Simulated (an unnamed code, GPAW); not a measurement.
## Polarisability and absorbance of two-dimensional CaH2O2 (model structure)

Wanted: the polarisability per area and the absorbance of a CaH2O2 (model structure) sheet. The cell was made here by substitution or stacking, whether or not such a phase is known. The cell is first relaxed with the unnamed code.

Main program and level: GPAW 26.7.0; DFT, RPBE, plane-wave PAW (GPAW data sets), scalar-relativistic, RPA, optical limit.

This is a report of a sequence of runs, with most program output left out.

## Step 1: Starting point

The cell holds 5 atoms: 1 Ca, 2 O and 2 H. Its edges and angles: a = 3.444 Å, b = 3.444 Å, c = 32.502 Å, α = 90.0°, β = 90.0°, γ = 60.0°. All Mg replaced by Ca in a single layer of MgH2O2. Vacuum lies along c. The height across the vacuum is the one that the program set for its solve, not the one typed.

## Step 2: Relaxation

The structure was built or cut out here, so it is relaxed before any spectrum is computed.

This step: DFT, RPBE, plane-wave PAW, default files, scalar-relativistic, relaxation (unnamed code).

The input, input.yaml:

```yaml
crystal:
  lattice:
    - [3.44400597, 0.0, 0.0]
    - [1.72200299, 2.98259666, 0.0]
    - [0.0, 0.0, 19.9770838]
  atoms:
    - { symbol: Ca, position: [0.3333, 0.3333, 0.5] }
    - { symbol: O, position: [0.0, 0.0, 0.55723779] }
    - { symbol: O, position: [0.6666, 0.6666, 0.44276221] }
    - { symbol: H, position: [0.9717, 0.9717, 0.60890099] }
    - { symbol: H, position: [0.6949, 0.6949, 0.39109901] }
  periodic: [true, true, false]
kpoints:
  mp_grid: { grid: [8, 8, 1] }
scf:
  occupations: { method: fermi_dirac, width: 0.05 }
hamiltonian:
  xc: rpbe
output:
  forces: true
  stress: true
  write_density: true
  write_potential: true
  elf: true
  volumetric_format: npy
relax:
  f_tol: 0.02
  max_steps: 50
  cell: {}
```

Launch:

```
$ dft run input.yaml --threads 1 --pin off --max-ram 4096MiB --backend cpu --events-out ev --progress --plain --runs-dir out
```

Run time: 2.4 min. Hardware: 1 thread of Arm Neoverse N1, shared host; peak memory 0.54 GiB.

With the open boundary the program solves in a cell lengthened to 32.5 Å along the normal; volumes below are of that cell.

Step by step:

| step | energy less that of the first step (eV) | largest force component (eV/Å) | volume (Å³) |
| --- | --- | --- | --- |
| 1 | 0.0000 | 3.6812 | 333.86 |
| 2 | -0.4512 | 1.1141 | 359.24 |
| 3 | -0.4815 | 0.5666 | 377.04 |
| 4 | -0.4977 | 0.0852 | 375.27 |
| 5 | -0.5000 | 0.0087 | 374.52 |
| 6* | -0.5452 | 0.0017 | 374.52 |
| 7 | -0.5469 | 0.0568 | 379.73 |
| 8 | -0.5457 | 0.1022 | 383.21 |
| 9 | -0.5461 | 0.0013 | 383.09 |
| 10* | -0.5513 | 0.0015 | 383.09 |

Relaxation steps marked * repeat the geometry before them on a plane-wave basis chosen anew for their cell, so energy and pressure can jump there.

The run keeps the 4 symmetry operations that it works with, so distortions that break them were not tested.

| cell as run | before | after | change |
| --- | --- | --- | --- |
| a (Å) | 3.444 | 3.690 | +7.1 % |
| b (Å) | 3.444 | 3.690 | +7.1 % |
| γ (°) | 60.00 | 59.96 | -0.1 % |

The atoms that moved most (Å, along periodic axes as changes of fractional coordinates times the final cell, across vacuum about the mean position):

| atom | dx | dy | dz | length |
| --- | --- | --- | --- | --- |
| H4 | 0.157 | 0.091 | -0.066 | 0.193 |
| H5 | -0.157 | -0.091 | 0.066 | 0.193 |

The relaxed structure:

```cif
data_structure
_symmetry_space_group_name_H-M 'P 1'
_symmetry_Int_Tables_number 1
_cell_length_a 3.6899
_cell_length_b 3.6899
_cell_length_c 32.5021
_cell_angle_alpha 90.000
_cell_angle_beta 90.000
_cell_angle_gamma 59.960
_cell_volume 383.09
loop_
_atom_site_label
_atom_site_type_symbol
_atom_site_fract_x
_atom_site_fract_y
_atom_site_fract_z
_atom_site_occupancy
Ca1 Ca 0.33330 0.33330 0.30732 1
O2 O 0.00012 0.00012 0.34246 1
O3 O 0.66648 0.66648 0.27218 1
H4 H 0.00008 0.00008 0.37222 1
H5 H 0.66652 0.66652 0.24242 1
```

The relaxation ends with a largest force component of 0.0015 eV/Å.

## Step 3: Ground state

The self-consistent density comes first; it also tells whether there is a gap, which decides the occupations and the need for a Drude term.

This step: DFT, RPBE, plane-wave PAW (GPAW data sets), scalar-relativistic, ground state (GPAW 26.7.0).

The cell differs from the one that the last finished run ended in (c 32.502 → 19.977 Å).

The input, gs.py:

```python
from ase import Atoms
from ase.dft.bandgap import bandgap
from gpaw import GPAW, PW, FermiDirac

atoms = Atoms(['Ca', 'O', 'O', 'H', 'H'],
              cell=[[3.68993104, 0.00130305, 0.00000000],
                    [1.84609400, 3.19492249, 0.00000000],
                    [0.00000000, 0.00000000, 19.97708380]],
              scaled_positions=[[0.33330000, 0.33330000, 0.50000000],
                                [0.00011504, 0.00011504, 0.55717162],
                                [0.66648496, 0.66648496, 0.44282838],
                                [0.00007668, 0.00007668, 0.60558462],
                                [0.66652332, 0.66652332, 0.39441538]],
              pbc=[True, True, False])
atoms.calc = GPAW(mode=PW(450), xc='RPBE', kpts={'size': (7, 7, 1), 'gamma': True},
                  occupations=FermiDirac(0.05), maxiter=150, txt='gs.txt')
print('energy (eV)', atoms.get_potential_energy())
print('Fermi level (eV)', atoms.calc.get_fermi_level())
print('valence electrons', atoms.calc.get_number_of_electrons())
print('gap (eV)', bandgap(atoms.calc, output=None)[0])
print('direct gap (eV)', bandgap(atoms.calc, direct=True, output=None)[0])
atoms.calc.write('gs.gpw')
```

Launch:

```
$ OMP_NUM_THREADS=1 python gs.py
```

This step gave:

| Property | Result |
| --- | --- |
| energy | -25.70 eV |
| Fermi energy | -2.464 eV |
| gap on the k-mesh | 3.651 eV |
| direct gap on the mesh | 3.651 eV |
| electrons | 24 |

There is a gap, 3.65 eV on this mesh (points off the mesh can give less), so no carriers' term is needed.

## Step 4: Bands for the response

The response needs many more empty bands than the density does.

This step: DFT, RPBE, plane-wave PAW (GPAW data sets), scalar-relativistic, bands at fixed density (GPAW 26.7.0).

The input, nscf.py:

```python
from ase.dft.bandgap import bandgap
from gpaw import GPAW, FermiDirac

calc = GPAW('gs.gpw').fixed_density(kpts={'size': (18, 18, 1), 'gamma': True}, nbands=42, convergence={'bands': 36},
                                    occupations=FermiDirac(0.001), txt='nscf.txt')
print('gap (eV)', bandgap(calc, output=None)[0])
print('direct gap (eV)', bandgap(calc, direct=True, output=None)[0])
calc.write('full.gpw', mode='all')
```

Launch:

```
$ OMP_NUM_THREADS=1 python nscf.py
```

## Step 5: Dielectric function, RPA

Local fields let the induced charge screen the field inside the cell, which as a rule lowers ε, most along directions where the density is uneven.

This step: DFT, RPBE, plane-wave PAW (GPAW data sets), scalar-relativistic, RPA, optical limit (GPAW 26.7.0).

The input, df.py:

```python
from gpaw.response.df import DielectricFunction

df = DielectricFunction('full.gpw', frequencies={'type': 'nonlinear', 'domega0': 0.03, 'omega2': 8},
                        ecut=50,
                        eta=0.1,
                        nbands=36,
                        truncation='2D',
                        txt='df.txt')
for direction in ['x', 'y', 'z']:
    df.get_polarizability(xc='RPA', direction=direction, filename=f'df_{direction}.csv')
```

Launch:

```
$ OMP_NUM_THREADS=1 python df.py
```

Numbers from this step:

| Property | Result |
| --- | --- |
| static polarisability along x | 0.5133 Å |

Values under the direct gap are tails of Lorentzian lines. Table of absorbance of the free sheet, E ∥ x or y by photon energy; read off at these points:

| photon energy (eV) | absorbance of the free sheet, E ∥ x or y (%) |
| --- | --- |
| 0.5 | 2.8e-4 |
| 1.0 | 0.00117 |
| 1.5 | 0.00289 |
| 2.0 | 0.00596 |
| 2.5 | 0.0119 |
| 3.0 | 0.0270 |
| 3.5 | 0.136 |
| 4.0 | 0.637 |
| 4.5 | 0.624 |
| 5.0 | 0.789 |
| 5.5 | 0.780 |
| 6.0 | 0.795 |
| 6.5 | 1.34 |
| 7.0 | 2.25 |
| 7.5 | 3.81 |

Values under the direct gap are tails of Lorentzian lines. Im polarisability per area against photon energy; read off at these points:

| photon energy (eV) | E ∥ x or y (Å) | E ∥ z (Å) |
| --- | --- | --- |
| 0.00 | 0 | 0 |
| 0.20 | 3.5e-4 | 4.9e-5 |
| 0.40 | 7.0e-4 | 9.8e-5 |
| 0.60 | 0.00106 | 1.5e-4 |
| 0.80 | 0.00144 | 2.0e-4 |
| 1.00 | 0.00184 | 2.5e-4 |
| 1.20 | 0.00228 | 3.0e-4 |
| 1.40 | 0.00276 | 3.6e-4 |
| 1.60 | 0.00331 | 4.2e-4 |
| 1.80 | 0.00394 | 4.8e-4 |
| 2.00 | 0.00468 | 5.5e-4 |
| 2.20 | 0.00559 | 6.2e-4 |
| 2.40 | 0.00675 | 7.0e-4 |
| 2.60 | 0.00831 | 7.9e-4 |
| 2.80 | 0.0105 | 8.9e-4 |
| 3.00 | 0.0141 | 0.00101 |
| 3.20 | 0.0208 | 0.00116 |
| 3.40 | 0.0380 | 0.00136 |
| 3.60 | 0.118 | 0.00164 |
| 3.80 | 0.259 | 0.00218 |
| 3.89 | 0.264 | 0.00265 |
| 4.00 | 0.252 | 0.00388 |
| 4.20 | 0.224 | 0.00767 |
| 4.40 | 0.221 | 0.0112 |
| 4.60 | 0.177 | 0.0189 |
| 4.80 | 0.218 | 0.0174 |
| 5.00 | 0.250 | 0.0265 |
| 5.20 | 0.256 | 0.0204 |
| 5.27 | 0.279 | 0.0215 |
| 5.40 | 0.256 | 0.0262 |
| 5.60 | 0.220 | 0.0264 |
| 5.80 | 0.240 | 0.0231 |
| 6.00 | 0.210 | 0.0311 |
| 6.20 | 0.252 | 0.0272 |
| 6.40 | 0.313 | 0.0266 |
| 6.60 | 0.365 | 0.0326 |
| 6.80 | 0.416 | 0.0269 |
| 7.00 | 0.518 | 0.0311 |
| 7.20 | 0.752 | 0.0347 |
| 7.40 | 0.819 | 0.0343 |
| 7.60 | 0.817 | 0.0477 |

Table of Re polarisability per area by photon energy:

| photon energy (eV) | E ∥ x or y (Å) | E ∥ z (Å) |
| --- | --- | --- |
| 0.00 | 0.513 | 0.228 |
| 0.25 | 0.514 | 0.228 |
| 0.50 | 0.515 | 0.228 |
| 0.75 | 0.518 | 0.229 |
| 1.00 | 0.522 | 0.229 |
| 1.25 | 0.527 | 0.230 |
| 1.50 | 0.534 | 0.231 |
| 1.75 | 0.543 | 0.232 |
| 2.00 | 0.553 | 0.233 |
| 2.25 | 0.566 | 0.235 |
| 2.50 | 0.583 | 0.236 |
| 2.75 | 0.604 | 0.238 |
| 3.00 | 0.633 | 0.241 |
| 3.25 | 0.677 | 0.243 |
| 3.50 | 0.758 | 0.247 |
| 3.75 | 0.752 | 0.251 |
| 4.00 | 0.642 | 0.257 |
| 4.25 | 0.595 | 0.262 |
| 4.50 | 0.590 | 0.266 |
| 4.75 | 0.676 | 0.263 |
| 5.00 | 0.625 | 0.266 |
| 5.25 | 0.637 | 0.266 |
| 5.50 | 0.606 | 0.266 |
| 5.75 | 0.652 | 0.269 |
| 6.00 | 0.685 | 0.270 |
| 6.25 | 0.785 | 0.272 |
| 6.50 | 0.816 | 0.281 |
| 6.75 | 0.845 | 0.282 |
| 7.00 | 0.967 | 0.294 |
| 7.25 | 0.845 | 0.299 |
| 7.50 | 0.684 | 0.317 |
| 7.75 | 0.624 | 0.324 |

## Step 6: What came out

* static polarisability along x: 0.513 Å

**Reading.** At this level (RPBE, RPA) the CaH2O2 sheet has a static in-plane polarisability of 0.51 Å and absorbs 0.0 % of green light at normal incidence. On the mesh the gap is 3.65 eV and the least direct gap 3.65 eV. Excitons and phonon-assisted transitions are missing; RPBE gaps are as a rule too small, which pulls the onset down and the polarisability up. The sum runs over mesh points, so small or evenly spaced maxima can still be ripples of the mesh. The curves end at 8 eV, about where the summed bands run out. GPAW gives the polarisability directly, with the Coulomb interaction cut off across the sheet. In this version of GPAW the matrix elements of the optical limit are incomplete, which can lower ε − 1 by up to a tenth where first-row anions or d states rule, and shift it by more in d metals.

[Machine, clock and banner lines and Python warnings are left out of the logs.]

[Logs are printed without paths, hosts, clocks, repeated set-up lines and the standing remarks that a program may print on its own settings, such as how far it seeks lower states.]

[Hosts, paths, dates, database ids (printed as entryN), source tags and the programs' standing remarks are cut or masked in the printed files.]
